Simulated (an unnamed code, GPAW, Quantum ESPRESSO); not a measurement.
# The (001) face of ZrSnTe (12-atom slab): surface electronic structure, part 8 of 10

How far below the vacuum do the levels of the (001) face of ZrSnTe (12-atom slab) lie, and where along the normal do they sit?

What experiments report for this system:
- Band energy, binding energy of the turning point of the alpha2 band along Gamma-X, below Fermi level: 80 meV (ARPES; flux-grown single crystal cleaved in situ, Zr and Te terminated (001) surface; surface-derived band, mainly from the top unit cell; compare with a slab calculation, not bulk). “Emergence of topological bands on the surface of ZrSnTe crystal”, 2016, arxiv:1601.07294.

unnamed code, Quantum ESPRESSO 7.5 and GPAW 26.7.0; DFT, LDA, plane-wave PAW, default files, scalar-relativistic (the session's first sound run).

So far, work function, upper face (eV): step 3 (relaxation, LDA) 4.79; step 4 (bands by layer, LDA) 4.80; step 5 (with spin–orbit coupling, LDA spin-orbit) 4.78; step 8 (Quantum ESPRESSO: planar potential) 4.82.

### Step 11. The same cell in GPAW

This step: DFT, LDA, PAW datasets of GPAW, plane waves, scalar-relativistic (GPAW 26.7.0).

GPAW, with its own PAW datasets and plane waves, is a further check on the main run's cell.

Input file run.py:

```python
import json
import numpy as np
from ase import Atoms
from ase.parallel import paropen
from gpaw import GPAW, PW, FermiDirac, Mixer, MixerDif, setup_paths

atoms = Atoms(['Te', 'Zr', 'Sn', 'Sn', 'Zr', 'Te', 'Te', 'Zr', 'Sn', 'Sn', 'Zr', 'Te'],
              cell=[[4.097079, 0.0, 0.0], [0.0, 4.097079, 0.0], [0.0, 0.0, 31.473379]],
              scaled_positions=[[1.0, 0.5, 0.742364], [0.5, 1.0, 0.708713], [0.5, 0.5, 0.637697], [1.0, 1.0, 0.637697], [1.0, 0.5, 0.566001], [0.5, 1.0, 0.533334], [1.0, 0.5, 0.466666], [0.5, 1.0, 0.433999], [0.5, 0.5, 0.362303], [1.0, 1.0, 0.362303], [1.0, 0.5, 0.291287], [0.5, 1.0, 0.257636]],
              pbc=(True, True, True))
params = dict(mode=PW(420),
              xc='LDA',
              kpts={'size': (10, 10, 1), 'gamma': True},
              occupations=FermiDirac(0.05),
              nbands=-17,
              maxiter=200,
              txt='gs.txt',
              mixer=Mixer(0.05, 8, 80))
atoms.calc = calc = GPAW(**params)
atoms.get_potential_energy()
ef = calc.get_fermi_level()
nk, ns = len(calc.get_ibz_k_points()), calc.get_number_of_spins()
out = dict(free=atoms.get_potential_energy(force_consistent=True), ef=ef, nel=calc.get_number_of_electrons(), cell=atoms.cell[:], frac=atoms.get_scaled_positions(wrap=False),
           eig=[[calc.get_eigenvalues(k, s) for k in range(nk)] for s in range(ns)], forces=atoms.get_forces(apply_constraint=False))
out['v'] = calc.get_electrostatic_potential().mean(axis=(0, 1))
out['site_potential'] = calc.get_atomic_electrostatic_potentials()
dos = calc.dos(shift_fermi_level=False)
e = ef + np.arange(-30, 12, 0.05)
out['e'], out['dos'] = e - ef, dos.raw_dos(e, width=0.15)
kpts = [[0.5, 0.5, 0.0], [0.464286, 0.464286, 0.0], [0.428571, 0.428571, 0.0], [0.392857, 0.392857, 0.0], ..., [0.5, 0.45, 0.0]]  # list cut here
bands = calc.fixed_density(kpts=kpts, symmetry='off', txt='bands.txt', convergence={'bands': -4})
out['band_e'] = [[bands.get_eigenvalues(k, s) for k in range(len(kpts))] for s in range(ns)]
bands.write('bands.gpw', mode='all')
with paropen('out.json', 'w') as f:
    json.dump(out, f, default=lambda a: a.tolist())
```

Launch:

```console
> OMP_NUM_THREADS=1 mpirun -n 4 gpaw python run.py > run.log
```

The log of the run:

```text
__  _  _
 | _ |_)|_||  |
 |__||  | ||/\| - 26.7.0

units:  Angstrom and eV
cores:  4
OpenMP: True

Versions:

Paths:

Git-hashes:

OMP_NUM_THREADS: 1

Environment variables:
  GPAW_CPUPY:          False
  GPAW_DEBUG:          False
  GPAW_MPI_BACKEND:    cgpaw
  GPAW_MPI_OPTIONS:    None
  GPAW_NO_C_EXTENSION: False
  GPAW_NO_GPU_MPI:     False
  GPAW_TRACE:          False
  GPAW_USE_GPUS:       False

Input parameters:
  mode=PW(ecut=420.0),
  kpts=MonkhorstPack(size=(10, 10, 1), gamma=True),
  maxiter=200,
  mixer=Pulay(name='pulay', nmaxold=8, beta=0.05, weight=80, sigma=0.015, g_ss=None),
  nbands=-17,
  occupations=Occupations(name='fermi-dirac', width=0.05, fixmagmom=False),
  xc=XC(name='LDA')

Diagonalizing LCAO Hamiltonian
Converting LCAO to pw mode
    .---------.
   /|         |
  / |         |
 *  |         |
 |  |         |
 |  |         |
 |  |         |
 |  |         |
 |  |         |
 |  |         |
 |  |         |
 |  |         |
 | Te         |
 |  |         |
 |  | Zr      |
 |  |         |
 |  |   Sn    |
 Sn |         |
 | Zr         |
 |  |         |
 |  |         |
 |  | Te      |
 | Te         |
 |  |         |
 |  |         |
 |  | Zr      |
 |  |   Sn    |
 |  |         |
 Sn |         |
 | Zr         |
 |  |         |
 |  |         |
 |  | Te      |
 |  |         |
 |  |         |
 |  |         |
 |  |         |
 |  |         |
 |  |         |
 |  .---------.
 | /         /
 |/         /
 *---------*

Atoms  # Å, Bohr magnetons
|    | symbol |        x |        y |         z |    initial magnetic moments |
|----|--------|----------|----------|-----------|-----------------------------|
|  0 |     Te | 4.097079 | 2.048539 | 23.364704 | ( 0.0000,  0.0000,  0.0000) |
|  1 |     Zr | 2.048539 | 4.097079 | 22.305593 | ( 0.0000,  0.0000,  0.0000) |
|  2 |     Sn | 2.048539 | 2.048539 | 20.070479 | ( 0.0000,  0.0000,  0.0000) |
|  3 |     Sn | 4.097079 | 4.097079 | 20.070479 | ( 0.0000,  0.0000,  0.0000) |
|  4 |     Zr | 4.097079 | 2.048539 | 17.813964 | ( 0.0000,  0.0000,  0.0000) |
|  5 |     Te | 2.048539 | 4.097079 | 16.785823 | ( 0.0000,  0.0000,  0.0000) |
|  6 |     Te | 4.097079 | 2.048539 | 14.687556 | ( 0.0000,  0.0000,  0.0000) |
|  7 |     Zr | 2.048539 | 4.097079 | 13.659415 | ( 0.0000,  0.0000,  0.0000) |
|  8 |     Sn | 2.048539 | 2.048539 | 11.402900 | ( 0.0000,  0.0000,  0.0000) |
|  9 |     Sn | 4.097079 | 4.097079 | 11.402900 | ( 0.0000,  0.0000,  0.0000) |
| 10 |     Zr | 4.097079 | 2.048539 |  9.167786 | ( 0.0000,  0.0000,  0.0000) |
| 11 |     Te | 2.048539 | 4.097079 |  8.108675 | ( 0.0000,  0.0000,  0.0000) |

Unit cell  # Å
| periodic |        x |        y |         z |   lengths |    angles |
|----------|----------|----------|-----------|-----------|-----------|
|      yes | 4.097079 | 0.000000 |  0.000000 |  4.097079 | 90.000000 |
|      yes | 0.000000 | 4.097079 |  0.000000 |  4.097079 | 90.000000 |
|      yes | 0.000000 | 0.000000 | 31.473379 | 31.473379 | 90.000000 |

Number of symmetries: 8
Symmetry operations  # r_c * U_cc + t_c -> r_c
|   | kind |            matrix            |
|---|------|------------------------------|
| 0 |  E   |  1, 0, 0,  0, 1, 0,  0, 0, 1 |
| 1 |  σ   |  1, 0, 0,  0,-1, 0,  0, 0, 1 |
| 2 |  C2  |  0, 1, 0,  1, 0, 0,  0, 0,-1 |
| 3 |  S4  |  0, 1, 0, -1, 0, 0,  0, 0,-1 |
| 4 |  S4  |  0,-1, 0,  1, 0, 0,  0, 0,-1 |
| 5 |  C2  |  0,-1, 0, -1, 0, 0,  0, 0,-1 |
| 6 |  σ   | -1, 0, 0,  0, 1, 0,  0, 0, 1 |
| 7 |  C2  | -1, 0, 0,  0,-1, 0,  0, 0, 1 |

BZ-sampling:
  Number of BZ points: 100
  Number of IBZ points: 21

  Monkhorst-Pack size: [10, 10, 1]
  Monkhorst-Pack shift: [0.05, 0.05, 0.0]

K-points  # in reciprocal-cell coordinates
|     |                                coordinates |     weight |
|-----|--------------------------------------------|------------|
|   0 | (  0.00000000,   0.00000000,   0.00000000) | 0.01000000 |
|   1 | (  0.10000000,   0.00000000,   0.00000000) | 0.04000000 |
|   2 | (  0.10000000,   0.10000000,   0.00000000) | 0.04000000 |
|   3 | (  0.20000000,   0.00000000,   0.00000000) | 0.04000000 |
|   4 | (  0.20000000,   0.10000000,   0.00000000) | 0.08000000 |
|   5 | (  0.20000000,   0.20000000,   0.00000000) | 0.04000000 |
|   6 | (  0.30000000,   0.00000000,   0.00000000) | 0.04000000 |
|   7 | (  0.30000000,   0.10000000,   0.00000000) | 0.08000000 |
|   8 | (  0.30000000,   0.20000000,   0.00000000) | 0.08000000 |
|   9 | (  0.30000000,   0.30000000,   0.00000000) | 0.04000000 |
| ... |                                            |            |
|  20 | (  0.50000000,   0.50000000,   0.00000000) | 0.01000000 |

Plane wave coefficients: 10404
Cutoff: 420.0 eV

Spin-components: 1 (collinear spins)
Bands:           81
Projectors:      68
Spin-degeneracy: 2
Datatype:        complex128

  Storage: CPU
  Wave functions: 280_896_336 bytes (70_224_084 per core)
  Projectors: 131_778_528 bytes (32_944_632 per core)

Parallelization:
  kpt:    4
  domain: 1
  band:   1

Density:
  Valence electrons: 128.0
  Components: 1
  Grid points: [ 20  20 150]
  Charge: 0.0  # |e|

Potential:
  Grid points: [ 20  20 150]

species:
  Te:
    name:    Tellurium
    Z:       52.0
    valence: 6
    core:    46
    charge:  0.0  # [|e|]
    file:    Te.LDA.gz
    compensation charges:
      type: gauss
      rc: 0.36  # [Å]
      lmax: 2
    cutoffs:
      filter: 2.09  # [Å]
      core: 3.17  # [Å]
    projectors
    | kind |    occ | energy [eV] | rcut [Å] |
    |------|--------|-------------|----------|
    |   5s |  2.000 |     -15.337 |    1.180 |
    |   5p |  4.000 |      -6.113 |    1.196 |
    |    s |        |      11.875 |    1.180 |
    |    p |        |      21.098 |    1.196 |
    |    d |        |       0.000 |    1.238 |

    Using partial waves for Te as LCAO basis

  Zr:
    name:    Zirconium
    Z:       40.0
    valence: 12
    core:    28
    charge:  0.0  # [|e|]
    file:    Zr.LDA.gz
    compensation charges:
      type: gauss
      rc: 0.40  # [Å]
      lmax: 2
    cutoffs:
      filter: 2.39  # [Å]
      core: 1.59  # [Å]
    projectors
    | kind |    occ | energy [eV] | rcut [Å] |
    |------|--------|-------------|----------|
    |   4s |  2.000 |     -54.491 |    1.323 |
    |   5s |  2.000 |      -4.587 |    1.323 |
    |   4p |  6.000 |     -32.510 |    1.334 |
    |   5p |  0.000 |      -1.548 |    1.334 |
    |   4d |  2.000 |      -3.736 |    1.244 |
    |    d |        |      23.475 |    1.244 |

    Using partial waves for Zr as LCAO basis

  Sn:
    name:    Tin
    Z:       50.0
    valence: 14
    core:    36
    charge:  0.0  # [|e|]
    file:    Sn.LDA.gz
    compensation charges:
      type: gauss
      rc: 0.38  # [Å]
      lmax: 2
    cutoffs:
      filter: 2.23  # [Å]
      core: 2.35  # [Å]
    projectors
    | kind |    occ | energy [eV] | rcut [Å] |
    |------|--------|-------------|----------|
    |   5s |  2.000 |     -10.799 |    1.201 |
    |   5p |  2.000 |      -3.869 |    1.270 |
    |   4d | 10.000 |     -25.910 |    1.185 |
    |    s |        |      16.413 |    1.201 |
    |    p |        |      23.342 |    1.270 |
    |    d |        |       1.302 |    1.185 |

    Using partial waves for Sn as LCAO basis

Reference energy: -1801158.582599  # eV

eigensolver:
  PPCG
  Converge bands: occupied
  niter=2

density mixing:
  Pulay-Mixer
  Linear mixing parameters: 0.05
  Old densities: 8
  Fourier metric: weight=80, sigma=0.015

occupation numbers:
  Fermi-Dirac:
    width: 0.0500  # eV

poisson solver:
  ecut: 3360.0  # eV

xc functional:
  name: None

convergence criteria:
- Maximum [total energy] change in last 3 cyles: 0.0005 eV / valence electron
- Maximum integral of absolute [dens]ity change: 0.0001 electrons / valence electron
- Maximum integral of absolute [eigenst]ate change: 4e-08 eV^2 / valence electron
maximum number of iterations: 200

SCF iterations
|iter     |      energy | eigst |  dens |
|---------|-------------|-------|-------|
|iter:   1|  -75.628493 | +0.23 |       |
|iter:   2|  -75.438567 | -1.15 | -1.32 |
|iter:   3|  -74.988049 | -0.90 | -1.36 |
|iter:   4|  -74.908902 | -2.23 | -1.55 |
|iter:   5|  -74.888998 | -3.20 | -1.55 |
|iter:   6|  -74.711715 | -1.32 | -1.56 |
|iter:   7|  -74.588991 | -1.85 | -1.82 |
|iter:   8|  -74.632590 | -2.04 | -2.09 |
|iter:   9|  -74.587482c| -2.48 | -2.10 |
|iter:  10|  -74.582637c| -3.18 | -2.37 |
|iter:  11|  -74.580272c| -3.60 | -2.55 |
|iter:  12|  -74.580242c| -3.52 | -2.90 |
|iter:  13|  -74.579878c| -3.89 | -3.08 |
|iter:  14|  -74.579691c| -4.87 | -3.32 |
|iter:  15|  -74.579666c| -4.88 | -3.47 |
|iter:  16|  -74.579651c| -5.96 | -3.84 |
|iter:  17|  -74.579650c| -6.77 | -3.92 |
|iter:  18|  -74.579650c| -6.68 | -4.03c|
|iter:  19|  -74.579650c| -6.92 | -4.18c|
|iter:  20|  -74.579651c| -7.28 | -4.37c|
|iter:  21|  -74.579649c| -7.85c| -4.44c|

Converged in 21 steps
Energy contributions relative to reference atoms: (reference = -1801158.582599)

Energy contributions:
  Kinetic:          46.206521
  Coulomb:         -47.517381
  Zero:              1.912424
  External:          0.000000
  Xc:              -75.165122
  Entropy:          -0.032184
  Spinorbit:         0.000000
  ----------------------------
  Free energy:     -74.595741
  Extrapolated:    -74.579649

dipole moment: (-92.941040, -92.941040, -0.001726)  # |e|*Ang

Fermi level: 2.759
Eigenvalues  # (at kpt = [0.000, 0.000, 0.000])
| band index |      eig [eV] | occ [0-2] |
|------------|---------------|-----------|
|          0 |       -46.872 |     2.000 |
|        ... |               |           |
|         56 |         1.047 |     2.000 |
|         57 |         1.108 |     2.000 |
|         58 |         1.108 |     2.000 |
|         59 |         1.110 |     2.000 |
|         60 |         1.110 |     2.000 |
|         61 |         1.694 |     2.000 |
|         62 |         1.694 |     2.000 |
|         63 |         2.003 |     2.000 |
|         64 |         3.099 |     0.002 |
|         65 |         3.166 |     0.001 |
|         66 |         3.371 |     0.000 |
|         67 |         3.401 |     0.000 |
|         68 |         3.475 |     0.000 |
|         69 |         3.547 |     0.000 |
|         70 |         3.547 |     0.000 |
|         71 |         3.754 |     0.000 |
|        ... |               |           |
|         80 |         5.794 |     0.000 |

No gap
No difference between direct/indirect transitions

Forces  # eV/Ang
|       x |       y |        z |
|---------|---------|----------|
| 0.00000 | 0.00000 | -0.01282 |  # Te   0
| 0.00000 | 0.00000 | -0.02441 |  # Zr   1
| 0.00000 | 0.00000 | -0.01628 |  # Sn   2
| 0.00000 | 0.00000 | -0.01633 |  # Sn   3
| 0.00000 | 0.00000 | -0.42733 |  # Zr   4
| 0.00000 | 0.00000 | -0.11069 |  # Te   5
| 0.00000 | 0.00000 |  0.11069 |  # Te   6
| 0.00000 | 0.00000 |  0.42733 |  # Zr   7
| 0.00000 | 0.00000 |  0.01628 |  # Sn   8
| 0.00000 | 0.00000 |  0.01633 |  # Sn   9
| 0.00000 | 0.00000 |  0.02441 |  # Zr  10
| 0.00000 | 0.00000 |  0.01282 |  # Te  11

  Init:     4.850  # ╸
  Forces:   1.306  #

Max RSS: 639.582  # MiB
```

Numbers from this step:

```
free energy               : -74.5957 eV
Fermi energy              : 2.759 eV
work function, upper face : 4.814 eV
work function, lower face : 4.814 eV
DOS at the Fermi level    : 3.771 states/eV/cell
```

A(k,E), total over k along the path and E. Zero: Fermi level.

Ten even steps from '0' (0.1 eV⁻¹) to '9' (10.7 eV⁻¹), each cell a mean:
```
99998765566433334676444688899999999
33445554568976555654444322454444433
11112245444589999643332333223321111
00000001333444544455554211221000000
00000000342111111111245533100000000
00000002114221112233322596310000000
00001234333533433334456535533210000
11234464333455555644453223653333211
77543421223578887665311111153334577
23333333346766468766665444337544332
23344544554344643443345555543543332
54335345444434533233222344566554445
55675433334434443333211100113664555
22343233332131112012310000001266322
11312333311321113211133212222214411
45333233224311111421112222111111354
64322110021000000121111222222222346
11100001200000000011000000000000001
00000022000000000002000000000000000
10012210000000000000200000000000001
54221000000000000000020000000000255
11200000000000000000001000000015411
```
Columns: k along the path (Å⁻¹) from 0 to 2.62; rows upwards: E (eV) from -7.7 to 1.82.

Peaks of A(k,E) at the labelled points: for each region the eleven nearest the zero at most, each over 6 % of that point's highest, and the highest may be left out; weight and spread sum the levels within three half widths or 0.3 eV, so near peaks share levels. Peaks of the spectral function, the first 40 of 69 rows:

| point | weight on | E (eV) | A (1/eV) | weight near the peak | rms spread of levels (eV) |
| --- | --- | --- | --- | --- | --- |
| M | total | -7.1 | 8.611 | 4 | 0 |
| M | total | -5.26 | 8.892 | 6 | 0.13 |
| M | total | -3.72 | 9.156 | 4 | 0.001 |
| M | total | -3.06 | 7.208 | 4 | 0.084 |
| M | total | -1.92 | 12.31 | 6 | 0.036 |
| M | total | 1.18 | 5.343 | 2 | 0 |
| M | total | 1.78 | 14.92 | 10 | 0.172 |
| M | top | -7.1 | 0.311 | 0.14 | 0 |
| M | top | -5.02 | 0.321 | 0.158 | 0.101 |
| M | top | -3.72 | 4.233 | 1.977 | 0.001 |
| M | top | -1.92 | 2.893 | 1.39 | 0.028 |
| M | top | 1.18 | 1.576 | 0.642 | 0 |
| M | top | 1.86 | 3.546 | 2.157 | 0.125 |
| M | middle | -5.32 | 4.474 | 2.203 | 0.052 |
| M | middle | -3 | 5.047 | 3.025 | 0.083 |
| M | middle | -1.92 | 0.981 | 0.425 | 0.04 |
| M | middle | 1.2 | 0.916 | 0.252 | 0 |
| M | middle | 1.76 | 4.984 | 3.29 | 0.206 |
| Γ | total | -5.12 | 2.385 | 1 | 0 |
| Γ | total | -4.42 | 2.58 | 1 | 0 |
| Γ | total | -3.46 | 6.936 | 5 | 0.168 |
| Γ | total | -3.16 | 6.364 | 5 | 0.168 |
| Γ | total | -2.58 | 11.08 | 5 | 0.036 |
| Γ | total | -1.68 | 12.82 | 7 | 0.094 |
| Γ | total | -1.06 | 5.755 | 3 | 0.146 |
| Γ | total | 0.74 | 11.11 | 11 | 0.258 |
| Γ | total | 1 | 9.486 | 9 | 0.192 |
| Γ | total | 1.8 | 4.182 | 2 | 0.068 |
| Γ | top | -4.42 | 0.465 | 0.191 | 0 |
| Γ | top | -3.54 | 0.923 | 0.457 | 0.064 |
| Γ | top | -2.6 | 1.177 | 0.505 | 0.043 |
| Γ | top | -1.66 | 4.948 | 2.598 | 0.079 |
| Γ | top | -0.76 | 0.431 | 0.112 | 0.046 |
| Γ | top | 0.8 | 2.697 | 2.043 | 0.202 |
| Γ | top | 1.82 | 1.41 | 0.726 | 0.068 |
| Γ | middle | -5.12 | 1.085 | 0.481 | 0 |
| Γ | middle | -4.42 | 0.538 | 0.184 | 0 |
| Γ | middle | -3.16 | 4.182 | 2.234 | 0.14 |
| Γ | middle | -2.64 | 1.317 | 0.453 | 0.044 |
| Γ | middle | -1.84 | 1.374 | 0.616 | 0.073 |

The planar mean, electrostatic potential oscillates, so the rows of the table below give means over windows of 1 Å about each position, cut where the curve ends. Its maxima inside the range that stand out by 2 % of the span (Å: eV): 8.7: -11.9, 10.2: -0.735, 12.6: -0.746, 14.1: -12.6, 15.7: -0.129, 17.4: -12.6, 18.9: -0.746, 21.3: -0.735, 22.8: -11.9. Its minima: 8.2: -14.7, 9.0: -12.7, 11.4: -23.5, 13.7: -13.2, 14.6: -15.0, 16.9: -15.0, 17.7: -13.2, 20.0: -23.5, 22.5: -12.7, 23.3: -14.7.

From the Fermi level. Table of planar mean, electrostatic potential by z; means over each step:

z (Å), planar mean, electrostatic potential (eV) and a bar from the least value:
```
        0        4.8 ##############################
        1        4.8 ##############################
        2        4.8 ##############################
        3        4.8 ##############################
        4        4.8 ##############################
        5        4.8 ##############################
        6        4.6 ##############################
        7        1.9 ##########################
        8      -11.1 ##########
        9      -11.7 #########
       10       -2.8 ####################
       11      -14.2 ######
       12      -10.1 ###########
       13       -4.2 ##################
       14      -13.0 #######
       15       -9.1 ############
       16       -3.0 ####################
       17      -13.4 #######
       18       -9.6 ###########
       19       -2.8 ####################
       20      -18.6 
       21       -4.1 ###################
       22       -8.1 #############
       23      -13.1 #######
       24       -3.6 ###################
       25        4.1 #############################
       26        4.8 ##############################
       27        4.8 ##############################
       28        4.8 ##############################
       29        4.8 ##############################
       30        4.8 ##############################
       31        4.8 ##############################
```

The DOS has structure finer than the step of the table below, so its rows give means over 0.5 eV, whole bins alone (the curve runs from -23.1 to 1.55 eV). Peaks (eV: height): -21.15: 90.8, -2.45: 14.9.

The DOS by E, zero at the Fermi level; means over each step:

E (eV), DOS (states/eV/cell) and a bar:
```
    -22.5        0.0 
    -22.0        0.3 
    -21.5       28.0 ################
    -21.0       51.4 ##############################
    -20.5        0.4 
    -20.0        0.0 
    -19.5        0.0 
    -19.0        0.0 
    -18.5        0.0 
    -18.0        0.0 
    -17.5        0.0 
    -17.0        0.0 
    -16.5        0.0 
    -16.0        0.0 
    -15.5        0.0 
    -15.0        0.0 
    -14.5        0.0 
    -14.0        0.0 
    -13.5        0.0 
    -13.0        0.3 
    -12.5        1.1 #
    -12.0        1.7 #
    -11.5        6.5 ####
    -11.0        6.0 ####
    -10.5        1.0 #
    -10.0        2.0 #
     -9.5        1.7 #
     -9.0        1.4 #
     -8.5        1.9 #
     -8.0        1.4 #
     -7.5        2.0 #
     -7.0        1.3 #
     -6.5        1.8 #
     -6.0        0.1 
     -5.5        3.7 ##
     -5.0        4.8 ###
     -4.5        5.8 ###
     -4.0        6.1 ####
     -3.5        8.4 #####
     -3.0        9.9 ######
     -2.5       12.6 #######
     -2.0        8.4 #####
     -1.5        8.7 #####
     -1.0        8.4 #####
     -0.5        3.7 ##
      0.0        3.4 ##
      0.5        6.5 ####
      1.0       10.0 ######
```

Levels are drawn here with a half width of 0.15 eV, so heights of A(k,E) don't compare between steps with other widths.

(Continued in part 9 of 10.)

[Logs are printed without paths, hosts, clocks, repeated set-up lines and the standing remarks that a program may print on its own settings, such as how far it seeks lower states.]

[Hosts, paths, dates, database ids (printed as entryN), source tags and the programs' standing remarks are cut or masked in the printed files.]

[Maps of the electrostatic potential energy from the unnamed code leave out the sawtooth potential of an applied field or a dipole correction, so their vacuum need not be flat; work functions include it.]
